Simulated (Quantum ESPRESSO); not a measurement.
**CrCl3: parallel and opposed starts**

Does CrCl3 prefer parallel or opposed moments?

Program: Quantum ESPRESSO 7.5. Level of theory: LDA with U = 3.5 eV on Cr d (ortho-atomic projectors); plane waves with GBRV 1.5 LDA potentials, no spin-orbit coupling. Results are calculated unless marked as measured.

### Step 1. The starting structure

It takes space group R-3 (No. 148, trigonal). The conventional cell has a = 5.996 Å, b = 5.996 Å, c = 17.885 Å, α = 90.00°, β = 90.00°, γ = 120.00°. Cr has 6 Cl at 2.35 Å nearest. Nearest to Cl lie 2 Cr at 2.35 Å. Farther neighbours and most contacts between anions are not listed.

The cell comes from Materials Project 2023-11-01, a database of computed structures, and need not be the stable phase.

### Step 2. Run 1 (ferro ++)

The signs are those of the starting moments on the seeded atoms, the atoms that are given a moment.

Input file pw.in:

```
&CONTROL
  calculation = 'scf'
  prefix = 'pwscf'
  outdir = './tmp'
  pseudo_dir = './pseudo'
  disk_io = 'nowf'
/
&SYSTEM
  ibrav = 0
  celldm(1) = 8
  nat = 8
  ntyp = 2
  ecutwfc = 40
  ecutrho = 280
  nbnd = 50
  occupations = 'smearing'
  smearing = 'fd'
  degauss = 0.00367493
  nspin = 2
  starting_magnetization(1) = 0.2143
  starting_magnetization(2) = 0
/
&ELECTRONS
  conv_thr = 1.6d-08
  electron_maxstep = 150
  mixing_beta = 0.3
/
ATOMIC_SPECIES
Cr     51.9961 cr_lda_v1.5.uspp.F.UPF
Cl     35.4500 cl_lda_v1.4.uspp.F.UPF
CELL_PARAMETERS alat
   0.7081878643461    0.4088724541223    1.4082561263661
  -0.7081878643461    0.4088724541223    1.4082561263661
   0.0000000000000   -0.8177449082446    1.4082561263661
ATOMIC_POSITIONS crystal
Cr      0.3334694100    0.3334694100    0.3334694100
Cr      0.6665305900    0.6665305900    0.6665305900
Cl      0.7189922000    0.0743753200    0.4306540800
Cl      0.9256246800    0.5693459200    0.2810078000
Cl      0.0743753200    0.4306540800    0.7189922000
Cl      0.5693459200    0.2810078000    0.9256246800
Cl      0.2810078000    0.9256246800    0.5693459200
Cl      0.4306540800    0.7189922000    0.0743753200
K_POINTS automatic
4 4 4 0 0 0
HUBBARD {ortho-atomic}
U Cr-3d 3.5000
```

Started as:

```sh
> OMP_NUM_THREADS=1 mpirun -n 4 pw.x -nk 4 -in pw.in > pw.out
```

The log of the run:

```text
Program PWSCF v.7.5 starts

     Message from routine setup:
     using ibrav=0 with symmetry is DISCOURAGED, use correct ibrav instead

     K-points division:     npool     =       4
     Subspace diagonalization in iterative solution of the eigenvalue problem:

     G-vector sticks info
     --------------------
     sticks:   dense  smooth     PW     G-vecs:    dense   smooth      PW
     Sum        2957    1693    497                99037    42879    6757

     Using Slab Decomposition

     bravais-lattice index     =            0
     lattice parameter (alat)  =       8.0000  a.u.
     unit-cell volume          =    1252.6773 (a.u.)^3
     number of atoms/cell      =            8
     number of atomic types    =            2
     number of electrons       =        70.00
     number of Kohn-Sham states=           50
     kinetic-energy cutoff     =      40.0000  Ry
     charge density cutoff     =     280.0000  Ry
     scf convergence threshold =      1.6E-08
     mixing beta               =       0.3000
     number of iterations used =            8  plain     mixing
     Exchange-correlation=  SLA  PZ   NOGX NOGC
                           (   1   1   0   0   0   0   0)
     Hubbard projectors: ortho-atomic
     Hubbard parameters of DFT+U (Dudarev formulation) in eV:
     U(Cr-3d) =  3.5000

     Internal variables: lda_plus_u =T, lda_plus_u_kind = 0

     Internal variables: orbital_resolved =F, hub_pot_fix =F, apply_U = F

     celldm(1)=   8.000000  celldm(2)=   0.000000  celldm(3)=   0.000000
     celldm(4)=   0.000000  celldm(5)=   0.000000  celldm(6)=   0.000000

     crystal axes: (cart. coord. in units of alat)
               a(1) = (   0.708188   0.408872   1.408256 )
               a(2) = (  -0.708188   0.408872   1.408256 )
               a(3) = (   0.000000  -0.817745   1.408256 )

     reciprocal axes: (cart. coord. in units 2 pi/alat)
               b(1) = (  0.706027  0.407625  0.236699 )
               b(2) = ( -0.706027  0.407625  0.236699 )
               b(3) = ( -0.000000 -0.815250  0.236699 )

     PseudoPot. # 1 for Cr read from file:
     cr_lda_v1.5.uspp.F.UPF
     Pseudo is Ultrasoft + core correction, Zval = 14.0
     Generated by new atomic code, or converted to UPF format
     Using radial grid of  857 points,  6 beta functions with:
                l(1) =   0
                l(2) =   0
                l(3) =   1
                l(4) =   1
                l(5) =   2
                l(6) =   2
     Q(r) pseudized with  8 coefficients,  rinner =    0.950   0.950   0.950
                                                       0.950   0.950

     PseudoPot. # 2 for Cl read from file:
     cl_lda_v1.4.uspp.F.UPF
     Pseudo is Ultrasoft + core correction, Zval =  7.0
     Generated by new atomic code, or converted to UPF format
     Using radial grid of  909 points,  6 beta functions with:
                l(1) =   0
                l(2) =   0
                l(3) =   1
                l(4) =   1
                l(5) =   2
                l(6) =   2
     Q(r) pseudized with  8 coefficients,  rinner =    1.300   1.300   1.300
                                                       1.300   1.300

     atomic species   valence    mass     pseudopotential
     Cr               14.00    51.99610     Cr( 1.00)
     Cl                7.00    35.45000     Cl( 1.00)

     Starting magnetic structure
     atomic species   magnetization
     Cr              0.214
     Cl              0.000

      6 Sym. Ops., with inversion, found

   Cartesian axes

     site n.     atom                  positions (alat units)
         1        Cr     tau(   1) = (  -0.0000000   0.0000000   1.4088310  )
         2        Cr     tau(   2) = (  -0.0000000   0.0000000   2.8159374  )
         3        Cl     tau(   3) = (   0.4565099  -0.0277791   1.7237359  )
         4        Cl     tau(   4) = (   0.2523123   0.3814596   2.5010325  )
         5        Cl     tau(   5) = (  -0.2523123  -0.3814596   1.7237359  )
         6        Cl     tau(   6) = (   0.2041976  -0.4092387   2.5010325  )
         7        Cl     tau(   7) = (  -0.4565099   0.0277791   2.5010325  )
         8        Cl     tau(   8) = (  -0.2041976   0.4092387   1.7237359  )

     number of k points=    14  Fermi-Dirac smearing, width (Ry)=  0.0037
                       cart. coord. in units 2pi/alat
        k(    1) = (   0.0000000   0.0000000   0.0000000), wk =   0.0156250
        k(    2) = (  -0.0000000  -0.2038125   0.0591748), wk =   0.0937500
        k(    3) = (   0.0000000   0.4076251  -0.1183497), wk =   0.0468750
        k(    4) = (  -0.1765068  -0.1019063   0.1183497), wk =   0.0937500
        k(    5) = (  -0.1765068   0.5095313  -0.0591748), wk =   0.0937500
        [... 9 further k-points ...]

     Dense  grid:    99037 G-vectors     FFT dimensions: (  72,  72,  72)

     Smooth grid:    42879 G-vectors     FFT dimensions: (  54,  54,  54)

     Check: negative core charge=   -0.000003
     Generating pointlists ...
     new r_m :   0.2291 (alat units)  1.8324 (a.u.) for type    1
     new r_m :   0.2291 (alat units)  1.8324 (a.u.) for type    2

     Initial potential from superposition of free atoms

     starting charge      67.9999, renormalised to      70.0000

     negative rho (up, down):  4.596E-02 4.600E-02

     STARTING HUBBARD OCCUPATIONS:

     =================== HUBBARD OCCUPATIONS ===================
     ------------------------ ATOM    1 ------------------------
     Tr[ns(  1)] (up, down, total) =   3.40000  0.00000  3.40000
     Atomic magnetic moment for atom   1 =   3.40000
     [... lines left out ...]
     ------------------------ ATOM    2 ------------------------
     Tr[ns(  2)] (up, down, total) =   3.40000  0.00000  3.40000
     Atomic magnetic moment for atom   2 =   3.40000
     [... lines left out ...]
     Number of occupied Hubbard levels =    6.8000

     Atomic wfc used for Hubbard projectors are orthogonalized

     Starting wfcs are   44 randomized atomic wfcs +    6 random wfcs

     Self-consistent Calculation

     iteration #  1     ecut=    40.00 Ry     beta= 0.30
     Davidson diagonalization with overlap
     ethr =  1.00E-02,  avg # of iterations =  5.7

     =================== HUBBARD OCCUPATIONS ===================
     ------------------------ ATOM    1 ------------------------
     Tr[ns(  1)] (up, down, total) =   3.71321  0.44802  4.16123
     Atomic magnetic moment for atom   1 =   3.26519
     [... lines left out ...]
     ------------------------ ATOM    2 ------------------------
     Tr[ns(  2)] (up, down, total) =   3.71321  0.44802  4.16123
     Atomic magnetic moment for atom   2 =   3.26519
     [... lines left out ...]
     Number of occupied Hubbard levels =    8.3225

     Threshold (ethr) on eigenvalues was too large:
     Diagonalizing with lowered threshold

     Davidson diagonalization with overlap
     ethr =  5.02E-04,  avg # of iterations =  2.8

     negative rho (up, down):  4.444E-02 4.567E-02

     total energy              =    -550.97557813 Ry
     estimated scf accuracy    <       0.40792212 Ry

     total magnetization       =     6.00 Bohr mag/cell
     absolute magnetization    =     7.10 Bohr mag/cell

     iteration #  2     ecut=    40.00 Ry     beta= 0.30
     Davidson diagonalization with overlap
     ethr =  5.83E-04,  avg # of iterations =  2.5

     negative rho (up, down):  4.309E-02 4.552E-02

     total energy              =    -551.01572829 Ry
     estimated scf accuracy    <       0.08458933 Ry

     total magnetization       =     6.00 Bohr mag/cell
     absolute magnetization    =     6.93 Bohr mag/cell

     iteration #  3     ecut=    40.00 Ry     beta= 0.30
     Davidson diagonalization with overlap
     ethr =  1.21E-04,  avg # of iterations =  7.5

     negative rho (up, down):  4.271E-02 4.678E-02

     total energy              =    -551.03011613 Ry
     estimated scf accuracy    <       0.02255363 Ry

     total magnetization       =     6.00 Bohr mag/cell
     absolute magnetization    =     6.93 Bohr mag/cell

     [... further iterations left out ...]

     iteration #  9     ecut=    40.00 Ry     beta= 0.30
     Davidson diagonalization with overlap
     ethr =  1.85E-08,  avg # of iterations =  2.0

     negative rho (up, down):  4.210E-02 5.017E-02

     total energy              =    -551.03524615 Ry
     estimated scf accuracy    <       0.00000102 Ry

     total magnetization       =     6.00 Bohr mag/cell
     absolute magnetization    =     6.99 Bohr mag/cell

     iteration # 10     ecut=    40.00 Ry     beta= 0.30
     Davidson diagonalization with overlap
     ethr =  1.46E-09,  avg # of iterations =  4.1

     negative rho (up, down):  4.208E-02 5.014E-02

     total energy              =    -551.03524684 Ry
     estimated scf accuracy    <       0.00000036 Ry

     total magnetization       =     6.00 Bohr mag/cell
     absolute magnetization    =     6.99 Bohr mag/cell

     iteration # 11     ecut=    40.00 Ry     beta= 0.30
     Davidson diagonalization with overlap
     ethr =  5.08E-10,  avg # of iterations =  2.0

     negative rho (up, down):  4.208E-02 5.014E-02

     total energy              =    -551.03524697 Ry
     estimated scf accuracy    <       0.00000007 Ry

     total magnetization       =     6.00 Bohr mag/cell
     absolute magnetization    =     6.99 Bohr mag/cell

     iteration # 12     ecut=    40.00 Ry     beta= 0.30
     Davidson diagonalization with overlap
     ethr =  9.44E-11,  avg # of iterations =  2.0

     negative rho (up, down):  4.208E-02 5.013E-02

     Magnetic moment per site  (integrated on atomic sphere of radius R)
     atom   1 (R=0.229)  charge= 11.7081  magn=  2.8235
     atom   2 (R=0.229)  charge= 11.7081  magn=  2.8235
     atom   3 (R=0.229)  charge=  5.0860  magn= -0.0550
     atom   4 (R=0.229)  charge=  5.0860  magn= -0.0550
     atom   5 (R=0.229)  charge=  5.0860  magn= -0.0550
     atom   6 (R=0.229)  charge=  5.0860  magn= -0.0550
     atom   7 (R=0.229)  charge=  5.0860  magn= -0.0550
     atom   8 (R=0.229)  charge=  5.0860  magn= -0.0550

     End of self-consistent calculation

     =================== HUBBARD OCCUPATIONS ===================
     ------------------------ ATOM    1 ------------------------
     Tr[ns(  1)] (up, down, total) =   3.74016  0.54805  4.28821
     Atomic magnetic moment for atom   1 =   3.19211
     [... lines left out ...]
     ------------------------ ATOM    2 ------------------------
     Tr[ns(  2)] (up, down, total) =   3.74016  0.54805  4.28821
     Atomic magnetic moment for atom   2 =   3.19211
     [... lines left out ...]
     Number of occupied Hubbard levels =    8.5764

     [... lines left out ...]
     the Fermi energy is     3.9043 ev

!    total energy              =    -551.03524701 Ry
     estimated scf accuracy    <       0.00000001 Ry
     smearing contrib. (-TS)   =      -0.00000000 Ry
     internal energy E=F+TS    =    -551.03524701 Ry

     The total energy is F=E-TS. E is the sum of the following terms:
     one-electron contribution =    -381.08353755 Ry
     hartree contribution      =     210.03290370 Ry
     xc contribution           =    -100.67750847 Ry
     ewald contribution        =    -279.55707599 Ry
     Hubbard energy            =       0.24997131 Ry

     total magnetization       =     6.00 Bohr mag/cell
     absolute magnetization    =     6.99 Bohr mag/cell

     convergence has been achieved in  12 iterations

=------------------------------------------------------------------------------=
   JOB DONE.
=------------------------------------------------------------------------------=
```

Elapsed: 61 s, on 4 MPI ranks of AMD EPYC 9R14 (Zen 4), shared host; peak memory 0.97 GiB.

Spin moment in the atom's sphere by atom:

| atom | spin moment in the atom's sphere (μB) |
| --- | --- |
| Cr1 | 2.82 |
| Cr2 | 2.82 |
| Cl3 | -0.06 |
| Cl4 | -0.06 |
| Cl5 | -0.06 |
| Cl6 | -0.06 |
| Cl7 | -0.06 |
| Cl8 | -0.06 |

This step gave:

```yaml
smearing_term_ts: 1.07e-10 eV
magnetization: 6 μB
absolute_magnetization: 6.986 μB
final_state: ferromagnetic
```

Spin density in the ac plane of the conventional cell at fractional y = 0.000, with atoms of Cr and Cl within 0.2 Å of it.

Values in e/Å³, 13 rows by 16 columns, each cell a mean:
```
0.0 0.0 0.0 0.0 0.0 0.0 0.0 0.0 0.0 0.0 0.0 0.0 0.0 0.0 0.0 0.0
0.0 0.0 0.0 0.0 0.0 0.0 0.0 0.0 0.0 0.0 0.0 0.0 0.0 0.0 0.0 0.0
0.0 0.0 0.0 0.0 0.0 0.0 0.0 0.0 0.0 0.0 0.0 0.0 0.0 0.0 0.0 0.0
0.5 0.2 0.1 0.0 0.0 0.0 0.0 0.0 0.0 0.0 0.0 0.0 0.0 0.0 0.0 0.3
2.3 0.9 0.2 0.0 0.0 0.0 0.0 0.0 0.0 0.0 0.0 0.0 0.0 0.1 0.5 1.8
0.0 0.0 0.0 0.0 0.0 0.0 0.0 0.0 0.0 0.0 0.0 0.0 0.0 0.0 0.0 0.0
0.0 0.0 0.0 0.0 0.0 0.0 0.0 0.0 0.0 0.0 0.0 0.0 0.0 0.0 0.0 0.0
0.1 0.0 0.0 0.0 0.0 0.0 0.0 0.0 0.0 0.0 0.0 0.0 0.0 0.0 0.0 0.0
2.5 1.0 0.2 0.0 0.0 0.0 0.0 0.0 0.0 0.0 0.0 0.0 0.0 0.1 0.5 1.9
0.2 0.1 0.0 0.0 0.0 0.0 0.0 0.0 0.0 0.0 0.0 0.0 0.0 0.0 0.1 0.2
0.0 0.0 0.0 0.0 0.0 0.0 0.0 0.0 0.0 0.0 0.0 0.0 0.0 0.0 0.0 0.0
0.0 0.0 0.0 0.0 0.0 0.0 0.0 0.0 0.0 0.0 0.0 0.0 0.0 0.0 0.0 0.0
0.0 0.0 0.0 0.0 0.0 0.0 0.0 0.0 0.0 0.0 0.0 0.0 0.0 0.0 0.0 0.0
```
Columns run along a (6.0 Å), rows up along c (17.9 Å), edges of the conventional cell, whose origin can differ from the input's. Atoms in or near the plane, at fractional coordinates: Cr at (0.00, 0.67), Cr at (0.00, 0.33), Cl at (0.31, 0.26), Cl at (0.64, 0.07), Cl at (0.36, 0.93), Cl at (0.67, 0.41), Cl at (0.69, 0.74), Cl at (0.33, 0.59).

Valence density in the ac plane of the conventional cell at fractional y = 0.000, with atoms of Cr and Cl within 0.2 Å of it. It is the smooth field of the valence electrons, not physical close to the nuclei.

Ten steps, logarithmic in the rise over the least value, from '0' (0.01 × 1e0 e/Å³) to '9' (8.99 × 1e0 e/Å³), each cell a mean:
```
00123454321100000
00146536531000000
00135555420000000
00001221100000000
00000000012332100
01110000246565311
33211001256566433
99521111123443379
98444543211111369
22356456410001122
01245554210000000
00011221000000000
00000000012332100
01110000245565311
43211001256566433
99521111123443379
98444543211111369
22356456410001122
01245554210000000
00011221000000000
00000000123321000
00000001356564200
00000012465565210
00000111234432100
```
Columns run along a (6.0 Å), rows up along c (17.9 Å), edges of the conventional cell, whose origin can differ from the input's. Atoms in or near the plane, at fractional coordinates: Cr at (0.00, 0.67), Cr at (0.00, 0.33), Cl at (0.31, 0.26), Cl at (0.64, 0.07), Cl at (0.36, 0.93), Cl at (0.67, 0.41), Cl at (0.69, 0.74), Cl at (0.33, 0.59).

[end of part 1 of 2]

[Logs and program files are shortened in this print: banners, set-up blocks, solver, clock and traceback lines can be left out without a mark of their own.]

[Logs are printed without paths, hosts, clocks, repeated set-up lines and the standing remarks that a program may print on its own settings, such as how far it seeks lower states.]

[Hosts, paths, dates, database ids (printed as entryN), source tags and the programs' standing remarks are cut or masked in the printed files.]

[Where a cell is said to come from a database of computed structures, the database is the Materials Project.]
